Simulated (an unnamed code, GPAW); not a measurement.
WO2 sheet (P-6m2):

```
CELL_PARAMETERS angstrom
2.83412 0.00000 0.00000
-1.41706 2.45442 0.00000
0.00000 0.00000 19.11892
ATOMIC_POSITIONS crystal
W 0.66667 0.33333 0.50000
O 0.00000 0.00000 0.56464
O 0.00000 0.00000 0.43536
```

Problem. How large are the leading components of χ(2) far below the gap, by density functional theory with PBE, without spin-orbit coupling?

Solution. By program:

```json
{"component": "xxy", "GPAW, PBE, without local fields, mesh 24×24×1 (nm·pm/V)": "71.7", "unnamed code, PBE, with local fields (nm·pm/V)": "55.2"}
{"component": "yyy", "GPAW, PBE, without local fields, mesh 24×24×1 (nm·pm/V)": "-", "unnamed code, PBE, with local fields (nm·pm/V)": "55.2"}
```

Sizes are given without sign; a dash marks a component that a run didn't give. The space group P-6m2 has no centre of inversion. The columns differ in physics, since local fields as a rule lower χ(2), and sums over mesh points converge slowly, so differences of tens of per cent are common.

Note: cells built here by substitution need not match a known phase.

Measured cost of this study's runs, whether or not they are used above (PBE, WO2, 3 atoms), on shared hosts:

| program | run | k-mesh | cutoff | hardware | wall time |
| --- | --- | --- | --- | --- | --- |
| unnamed code | cell relaxation | 10×10×1 | 420 eV | 1 thread of Arm Neoverse V2 | 33 s |
| unnamed code | cell relaxation | 12×12×1 | 420 eV | 4 threads of Arm Neoverse N1 | 40 s |
| unnamed code | SCF and bands | 11×11×1 | 420 eV | 4 threads of Arm Neoverse N1 | 8.8 s |
| unnamed code | dielectric response | 11×11×1 | 420 eV | 4 threads of Arm Neoverse N1 | 12 min |

Each time is that of one step. Some steps read the files of earlier runs, which need not all be listed here.

[Logs are printed without paths, hosts, clocks, repeated set-up lines and the standing remarks that a program may print on its own settings, such as how far it seeks lower states.]
